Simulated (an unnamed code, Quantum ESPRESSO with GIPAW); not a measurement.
## 19F and 43Ca NMR of KCaF3, calculated

The task is to compute the NMR parameters of KCaF3 site by site.

Calculated with Quantum ESPRESSO with GIPAW 8.0dev (patched build); DFT, PBEsol, plane-wave PAW (pslibrary 1.0.0 recipes), scalar-relativistic, GIPAW; a patched development version of the program.

**1. The starting structure**

Symmetry: P2_1/m, No. 11, monoclinic system. The conventional cell has a = 6.225 Å, b = 8.874 Å, c = 6.273 Å, α = 90.00°, β = 90.39°, γ = 90.00°. Nearest to Ca lie 6 F at 2.26 to 2.27 Å. Ca has 6 F at 2.26 to 2.27 Å nearest. Nearest to K lie 8 F at 2.73 to 3.10 Å. Nearest to F lie 2 Ca at 2.26 Å and 3 K at 2.74 to 3.10 Å. Nearest to F lie 2 Ca at 2.27 Å and 3 K at 2.73 to 3.10 Å. Farther neighbours and most contacts between anions are not listed.

The cell is a computed entry of the Materials Project; it need not be the form that is stable at ambient conditions.

This structure had its atoms relaxed beforehand (DFT, PBEsol, plane-wave PAW (pslibrary 1.0.0 recipes), Quantum ESPRESSO with GIPAW), starting from the database entry, since shieldings follow bond lengths closely.

**2. Self-consistent run**

GIPAW is a response on top of the ground state, so the wavefunctions come first. Their errors pass straight into the induced current, hence the tight threshold. No empty states are asked for: the response is solved without them. The mesh has a spacing of 0.36 Å⁻¹ at most. The PAW files were made with ld1.x from the pslibrary 1.0.0 recipes, with GIPAW reconstruction switched on (the recipe of F slightly mended, as the packaged one fails to give a sound file).

File scf.in:

```
&control
  calculation = 'scf'
  prefix = 'x'
  outdir = './tmp/'
  pseudo_dir = './'
/
&system
  ibrav = 0
  nat = 20
  ntyp = 3
  ecutwfc = 55
  ecutrho = 330
  nbnd = 80
/
&electrons
  conv_thr = 1.0d-10
  mixing_beta = 0.7
  electron_maxstep = 100
/
ATOMIC_SPECIES
  Ca 40.078 Ca.pbesol-spn-kjpaw_psl.1.0.0-gipaw.UPF
  K 39.098 K.pbesol-spn-kjpaw_psl.1.0.0-gipaw.UPF
  F 18.998 F.pbesol-n-kjpaw_psl.1.0.0-gipaw.UPF
CELL_PARAMETERS angstrom
  6.22474300 0.00000000 0.00000000
  0.00000000 8.87409900 0.00000000
  -0.04293600 0.00000000 6.27249900
ATOMIC_POSITIONS crystal
  Ca 0.50000000 -0.00000000 0.50000000
  Ca 0.50000000 0.50000000 0.50000000
  Ca 0.00000000 0.00000000 0.00000000
  Ca -0.00000000 0.50000000 -0.00000000
  K 0.49260304 0.75000000 0.03639036
  K 0.50739696 0.25000000 0.96360964
  K 1.00801484 0.75000000 0.53815871
  K -0.00801484 0.25000000 0.46184129
  F 0.79074056 0.03916374 0.70953898
  F 0.20925944 0.96083626 0.29046102
  F 0.20925944 0.53916374 0.29046102
  F 0.79074056 0.46083626 0.70953898
  F 0.28974969 0.96047236 0.78959187
  F 0.71025031 0.03952764 0.21040813
  F 0.71025031 0.46047236 0.21040813
  F 0.28974969 0.53952764 0.78959187
  F 0.57382470 0.75000000 0.47256708
  F 0.42617530 0.25000000 0.52743292
  F 0.92596407 0.75000000 0.97271043
  F 0.07403593 0.25000000 0.02728957
K_POINTS automatic
  3 2 3 1 1 1
```

Started as:

```console
$ mpirun -np 4 pw.x -nk 4 -in scf.in > scf.out
```

The log of the run:

```text
using ibrav=0 with symmetry is DISCOURAGED, use correct ibrav instead

     bravais-lattice index     =            0
     lattice parameter (alat)  =      11.7631  a.u.
     unit-cell volume          =    2338.2067 (a.u.)^3
     number of atoms/cell      =           20
     number of atomic types    =            3
     number of electrons       =       160.00
     number of Kohn-Sham states=           80
     kinetic-energy cutoff     =      55.0000  Ry
     charge density cutoff     =     330.0000  Ry
     scf convergence threshold =      1.0E-10
     mixing beta               =       0.7000
     number of iterations used =            8  plain     mixing
     Exchange-correlation= SLA-PW-PSX-PSC
                           (   1   4  10   8   0   0   0)
[...]
Ca               10.00    40.07800     Ca( 1.00)
     K                 9.00    39.09800     K ( 1.00)
     F                 7.00    18.99800     F ( 1.00)

      4 Sym. Ops., with inversion, found ( 2 have fractional translation)
[...]
number of k points=     5
[...]
Dense  grid:   236703 G-vectors     FFT dimensions: (  72, 100,  72)

     Smooth grid:   128801 G-vectors     FFT dimensions: (  60,  80,  60)

     Check: negative core charge=   -0.000003

     Initial potential from superposition of free atoms

     starting charge     159.9073, renormalised to     160.0000
     Starting wfcs are  112 randomized atomic wfcs

     Self-consistent Calculation

     iteration #  1     ecut=    55.00 Ry     beta= 0.70
     Davidson diagonalization with overlap
     ethr =  1.00E-02,  avg # of iterations =  2.0

     total energy              =   -1679.20597161 Ry
     estimated scf accuracy    <       2.97185007 Ry

     iteration #  2     ecut=    55.00 Ry     beta= 0.70
     Davidson diagonalization with overlap
     ethr =  1.86E-03,  avg # of iterations =  5.2

     total energy              =   -1680.22927348 Ry
     estimated scf accuracy    <       4.46803465 Ry

     iteration #  3     ecut=    55.00 Ry     beta= 0.70
     Davidson diagonalization with overlap
     ethr =  1.86E-03,  avg # of iterations =  2.2

     total energy              =   -1680.69832912 Ry
     estimated scf accuracy    <       0.23893187 Ry

[...]
total energy              =   -1681.02592806 Ry
[...]
iteration # 16     ecut=    55.00 Ry     beta= 0.70
     Davidson diagonalization with overlap
     ethr =  4.80E-13,  avg # of iterations =  6.6

     total energy              =   -1681.02592806 Ry
     estimated scf accuracy    <          1.3E-10 Ry

     iteration # 17     ecut=    55.00 Ry     beta= 0.70
     Davidson diagonalization with overlap
     ethr =  1.00E-13,  avg # of iterations =  4.8

     End of self-consistent calculation
     [one-electron energies left out]

!    total energy              =   -1681.02592806 Ry
     total all-electron energy =    -12640.490169 Ry
     estimated scf accuracy    <          1.4E-11 Ry

     The total energy is the sum of the following terms:
     one-electron contribution =    -498.53539086 Ry
     hartree contribution      =     329.77758043 Ry
     xc contribution           =    -206.86859374 Ry
     ewald contribution        =    -727.63519312 Ry
     one-center paw contrib.   =    -577.76433077 Ry

     convergence has been achieved in  17 iterations
[...]
JOB DONE.
```

Elapsed: 3.2 min, on 4 MPI ranks of Arm Neoverse V1, shared host; peak memory 2 GiB; 13 min of CPU time.

It converged in 17 cycles to an estimated accuracy of 1e-11 Ry, on 5 irreducible k-points.

**3. Magnetic response**

A uniform field breaks periodicity, so gipaw.x applies it as a wave of small q and takes the limit. It solves for the first-order states, builds the induced current and gets the field at each nucleus by Biot–Savart; the PAW spheres add what the smooth waves miss near the nuclei. pawproj makes the reconstruction use the PAW data sets' own projectors.

File nmr.in:

```
&inputgipaw
  job = 'nmr'
  prefix = 'x'
  tmp_dir = './tmp/'
  restart_mode = 'from_scratch'
  verbosity = 'low'
  q_gipaw = 0.01
  spline_ps = .true.
  conv_threshold = 1.0d-11
  use_nmr_macroscopic_shape = .false.
  pawproj(1) = .true.
  pawproj(2) = .true.
  pawproj(3) = .true.
/
```

Started as:

```console
$ mpirun -np 4 gipaw.x -in nmr.in > nmr.out
```

The log of the run:

```text
[banner, memory and clock lines left out]
[a note of our patched build left out]

     Parallelizing q-star over 1 images

     IMPORTANT: XC functional enforced from input :
     Exchange-correlation= PBESOL
                           (   1   4  10   8   0   0   0)
     Any further DFT definition will be discarded
     Please, verify this is what you really want

     Check: negative core charge=   -0.000003
[...]
projs nearly linearly dependent: l=0  n1,n2= 1, 2  s=  0.99168239
[...]
projs nearly linearly dependent: l=0  n1,n2= 1, 2  s=  0.99583929
[...]
alpha_pv=     70.8324 eV

     spline_ps is .false., expect some extrapolation errors

     q-space interpolation up to    66.00 Rydberg

     GIPAW job: nmr
     NMR macroscopic correction: no
[...]
Computing the magnetic susceptibility     isolve=0    ethr=  0.1000E-10
     Starting from scratch
     k-point #    1 of     5      pool #  1    cpu time:       2.9
[...]
End of magnetic susceptibility calculation

     f-sum rule (1st term):
          -148.4962          0.0000          0.0032
             0.0000       -148.4958          0.0000
             0.0032          0.0000       -148.4967

     f-sum rule (2nd term):
            -5.8536          0.0000         -0.0032
             0.0000         -5.8462          0.0000
            -0.0032          0.0000         -5.8529

     f-sum rule (should be  -154.3178):
          -154.3498          0.0000         -0.0000
             0.0000       -154.3420          0.0000
            -0.0000          0.0000       -154.3496

[... susceptibilities left out ...]
     Contributions to the NMR chemical shifts: -------------------------------

     Macroscopic shape contribution in ppm:                    0.00
             0.0000          0.0000          0.0000
             0.0000          0.0000          0.0000
             0.0000          0.0000          0.0000

     Core contribution in ppm:

     Atom  1  Ca  pos: (  0.496551  0.000000  0.503836)  core sigma:        1264.01
     Atom  2  Ca  pos: (  0.496551  0.712808  0.503836)  core sigma:        1264.01
     Atom  3  Ca  pos: (  0.000000  0.000000  0.000000)  core sigma:        1264.01
     Atom  4  Ca  pos: (  0.000000  0.712808  0.000000)  core sigma:        1264.01
     Atom  5  K   pos: (  0.492352  1.069213  0.036670)  core sigma:        1192.38
     Atom  6  K   pos: (  0.500750  0.356404  0.971002)  core sigma:        1192.38
     Atom  7  K   pos: (  1.004303  1.069213  0.542287)  core sigma:        1192.38
     Atom  8  K   pos: ( -0.011200  0.356404  0.465385)  core sigma:        1192.38
     Atom  9  F   pos: (  0.785846  0.055832  0.714983)  core sigma:         305.83
     Atom 10  F   pos: (  0.207256  1.369784  0.292689)  core sigma:         305.83
     Atom 11  F   pos: (  0.207256  0.768641  0.292689)  core sigma:         305.83
     Atom 12  F   pos: (  0.785846  0.656976  0.714983)  core sigma:         305.83
     Atom 13  F   pos: (  0.284303  1.369266  0.795650)  core sigma:         305.83
     Atom 14  F   pos: (  0.708799  0.056351  0.212022)  core sigma:         305.83
     Atom 15  F   pos: (  0.708799  0.656457  0.212022)  core sigma:         305.83
     Atom 16  F   pos: (  0.284303  0.769160  0.795650)  core sigma:         305.83
     Atom 17  F   pos: (  0.570565  1.069213  0.476193)  core sigma:         305.83
     Atom 18  F   pos: (  0.422537  0.356404  0.531479)  core sigma:         305.83
     Atom 19  F   pos: (  0.919255  1.069213  0.980173)  core sigma:         305.83
     Atom 20  F   pos: (  0.073848  0.356404  0.027499)  core sigma:         305.83

     Bare contribution in ppm:

     Atom  1  Ca  pos: (  0.496551  0.000000  0.503836)  bare sigma:         101.60
[...]
Atom  2  Ca  pos: (  0.496551  0.712808  0.503836)  bare sigma:         101.60
[...]
Atom  3  Ca  pos: (  0.000000  0.000000  0.000000)  bare sigma:         101.56
[...]
Atom  4  Ca  pos: (  0.000000  0.712808  0.000000)  bare sigma:         101.56
[...]
Atom  5  K   pos: (  0.492352  1.069213  0.036670)  bare sigma:         123.04
[...]
Atom  6  K   pos: (  0.500750  0.356404  0.971002)  bare sigma:         123.04
[...]
Atom  7  K   pos: (  1.004303  1.069213  0.542287)  bare sigma:         123.08
[...]
Atom  8  K   pos: ( -0.011200  0.356404  0.465385)  bare sigma:         123.08
[...]
Atom  9  F   pos: (  0.785846  0.055832  0.714983)  bare sigma:          78.82
[...]
Atom 10  F   pos: (  0.207256  1.369784  0.292689)  bare sigma:          78.82
[...]
Atom 11  F   pos: (  0.207256  0.768641  0.292689)  bare sigma:          78.82
[...]
Atom 12  F   pos: (  0.785846  0.656976  0.714983)  bare sigma:          78.82
[...]
Atom 13  F   pos: (  0.284303  1.369266  0.795650)  bare sigma:          79.46
[...]
Atom 14  F   pos: (  0.708799  0.056351  0.212022)  bare sigma:          79.46
[...]
Atom 15  F   pos: (  0.708799  0.656457  0.212022)  bare sigma:          79.46
[...]
Paramagnetic US L_R Q_R contribution in ppm:

     Atom  1  Ca  pos: (  0.496551  0.000000  0.503836)  para_lq sigma:         259.33
[...]
Atom  2  Ca  pos: (  0.496551  0.712808  0.503836)  para_lq sigma:         259.33
[...]
Atom  3  Ca  pos: (  0.000000  0.000000  0.000000)  para_lq sigma:         259.31
[...]
Atom  4  Ca  pos: (  0.000000  0.712808  0.000000)  para_lq sigma:         259.31
[...]
Atom  5  K   pos: (  0.492352  1.069213  0.036670)  para_lq sigma:         102.56
[...]
Atom  6  K   pos: (  0.500750  0.356404  0.971002)  para_lq sigma:         102.56
[...]
Atom  7  K   pos: (  1.004303  1.069213  0.542287)  para_lq sigma:         102.58
[...]
Atom  8  K   pos: ( -0.011200  0.356404  0.465385)  para_lq sigma:         102.58
[...]
Atom  9  F   pos: (  0.785846  0.055832  0.714983)  para_lq sigma:        -317.47
[...]
Atom 10  F   pos: (  0.207256  1.369784  0.292689)  para_lq sigma:        -317.47
[...]
Atom 11  F   pos: (  0.207256  0.768641  0.292689)  para_lq sigma:        -317.47
[...]
Atom 12  F   pos: (  0.785846  0.656976  0.714983)  para_lq sigma:        -317.47
[...]
Atom 13  F   pos: (  0.284303  1.369266  0.795650)  para_lq sigma:        -317.74
[...]
Atom 14  F   pos: (  0.708799  0.056351  0.212022)  para_lq sigma:        -317.74
[...]
Atom 15  F   pos: (  0.708799  0.656457  0.212022)  para_lq sigma:        -317.74
[...]
Atom 16  F   pos: (  0.284303  0.769160  0.795650)  para_lq sigma:        -317.74
[...]
Atom 17  F   pos: (  0.570565  1.069213  0.476193)  para_lq sigma:        -317.34
[...]
Atom 18  F   pos: (  0.422537  0.356404  0.531479)  para_lq sigma:        -317.34
[...]
Atom 19  F   pos: (  0.919255  1.069213  0.980173)  para_lq sigma:        -317.31
[...]
Atom 20  F   pos: (  0.073848  0.356404  0.027499)  para_lq sigma:        -317.31
[...]
Total NMR chemical shifts in ppm: ---------------------------------------
     (adopting the Simpson convention for anisotropy and asymmetry)-----------

     Atom  1  Ca  pos: (  0.496551  0.000000  0.503836)  Total sigma:        1094.15
          1097.2317          4.4968          0.0821
             1.1758       1092.7883          6.4697
             2.5316          6.4480       1092.4172

     Ca      1    anisotropy:    -12.16    eta:    0.7544
[...]
Atom  2  Ca  pos: (  0.496551  0.712808  0.503836)  Total sigma:        1094.15
[... its tensor is left out ...]
     Atom  3  Ca  pos: (  0.000000  0.000000  0.000000)  Total sigma:        1093.91
          1094.4943         -4.3182          3.5708
            -0.9783       1092.4915          5.5981
             1.1041          5.4299       1094.7488

     Ca      3    anisotropy:    -11.20    eta:    0.4307
[...]
Atom  4  Ca  pos: (  0.000000  0.712808  0.000000)  Total sigma:        1093.91
[... its tensor is left out ...]
     Atom  5  K   pos: (  0.492352  1.069213  0.036670)  Total sigma:        1210.03
          1213.7798          0.0000          8.8482
             0.0000       1206.7005          0.0000
             7.9166          0.0000       1209.5996

     K       5    anisotropy:     15.45    eta:    0.3543
[...]
Atom  6  K   pos: (  0.500750  0.356404  0.971002)  Total sigma:        1210.03
[... its tensor is left out ...]
     Atom  7  K   pos: (  1.004303  1.069213  0.542287)  Total sigma:        1210.28
          1214.3934         -0.0000         -8.2827
            -0.0000       1206.8390          0.0000
            -7.3052          0.0000       1209.5980

     K       7    anisotropy:     14.81    eta:    0.3036
[...]
Atom  8  K   pos: ( -0.011200  0.356404  0.465385)  Total sigma:        1210.28
[... its tensor is left out ...]
     Atom  9  F   pos: (  0.785846  0.055832  0.714983)  Total sigma:         233.12
           263.0662          5.2652         93.9958
             5.1747        170.0481        -10.6831
            92.9134         -9.8684        266.2336

     F       9    anisotropy:    187.61    eta:    0.1750
[...]
Atom 10  F   pos: (  0.207256  1.369784  0.292689)  Total sigma:         233.12
[... its tensor is left out ...]
     Atom 11  F   pos: (  0.207256  0.768641  0.292689)  Total sigma:         233.12
[... its tensor is left out ...]
     Atom 12  F   pos: (  0.785846  0.656976  0.714983)  Total sigma:         233.12
[... its tensor is left out ...]
     Atom 13  F   pos: (  0.284303  1.369266  0.795650)  Total sigma:         236.62
           266.1099         -5.1954        -90.3126
            -5.1281        177.3607        -10.3959
           -89.2035         -9.6636        266.3841

     F      13    anisotropy:    179.18    eta:    0.1799
[...]
Atom 14  F   pos: (  0.708799  0.056351  0.212022)  Total sigma:         236.62
[... its tensor is left out ...]
     Atom 15  F   pos: (  0.708799  0.656457  0.212022)  Total sigma:         236.62
[... its tensor is left out ...]
     Atom 16  F   pos: (  0.284303  0.769160  0.795650)  Total sigma:         236.62
[... its tensor is left out ...]
     Atom 17  F   pos: (  0.570565  1.069213  0.476193)  Total sigma:         233.67
           182.0621          0.0000          5.2669
             0.0000        348.8683         -0.0000
             4.5794         -0.0000        170.0648

     F      17    anisotropy:    172.80    eta:    0.1347
[...]
Atom 18  F   pos: (  0.422537  0.356404  0.531479)  Total sigma:         233.67
[... its tensor is left out ...]
     Atom 19  F   pos: (  0.919255  1.069213  0.980173)  Total sigma:         233.49
           183.3685         -0.0000         -7.1469
            -0.0000        348.5396         -0.0000
            -6.4659         -0.0000        168.5627

     F      19    anisotropy:    172.57    eta:    0.1748
[...]
Atom 20  F   pos: (  0.073848  0.356404  0.027499)  Total sigma:         233.49
[... its tensor is left out ...]
```

It took 26 min on 4 MPI ranks; peak memory 1.3 GiB.

The f-sum rule is met to 0.032 of 154.3 (0.02 %). Converged shieldings require that this miss be small, but a small miss does not prove them.

From the symmetric part of each tensor, with principal values σ11 ≤ σ22 ≤ σ33: σ_iso is their mean, the span is σ33 − σ11 and the skew 3(σ_iso − σ22)/span. (gipaw.x prints an anisotropy in another convention.)

```tsv
site	atom no.	atoms in cell	σ_iso (ppm)	span (ppm)	skew
Ca(1)	1	2	1094	15	-0.20
Ca(2)	3	2	1094	13	-0.50
K(1)	5	2	1210.0	17.3	0.58
K(2)	7	2	1210.3	16.3	0.63
F(1)	9	4	233.1	198.6	0.78
F(2)	13	4	236.6	189.9	0.77
F(3)	17	2	233.7	180.6	0.83
F(4)	19	2	233.5	182.6	0.78
```

The macroscopic shape term is switched off. For a spherical sample the valence susceptibility of this run would add about 8 ppm to every site, a rough estimate, since the susceptibility converges slowly and lacks part of the PAW terms. Differences within the crystal don't depend on it, but shieldings of different compounds can't be compared to better than a few ppm without it.

In this run the largest span is that of F(1) (site symmetry 1), with principal values 159.6, 181.5 and 358.2 ppm.

How the isotropic values are made up (ppm). The core part is that of the free atom's core; bare is the current of the smooth valence states; the last two are what the PAW spheres add to the diamagnetic and the paramagnetic current:

```tsv
site	core	bare	reconstruction, dia	reconstruction, para
Ca(1)	1264.0	101.6	-3.4	-268.0
Ca(2)	1264.0	101.6	-3.4	-268.2
K(1)	1192.4	123.0	-3.5	-101.9
K(2)	1192.4	123.1	-3.5	-101.7
F(1)	305.8	78.8	43.1	-194.6
F(2)	305.8	79.5	43.1	-191.7
F(3)	305.8	78.9	43.1	-194.1
F(4)	305.8	78.9	43.1	-194.3
```

(Part 1 of 2 ends here.)

[Banner, clock, file and message-heading lines were taken out of the pw.x and gipaw.x logs.]

[Logs are printed without paths, hosts, clocks, repeated set-up lines and the standing remarks that a program may print on its own settings, such as how far it seeks lower states.]

[Hosts, paths, dates, database ids (printed as entryN), source tags and the programs' standing remarks are cut or masked in the printed files.]

[Where no reference line passes its bar on scatter, no shift is given, so a measured shift of this compound may stand uncompared.]
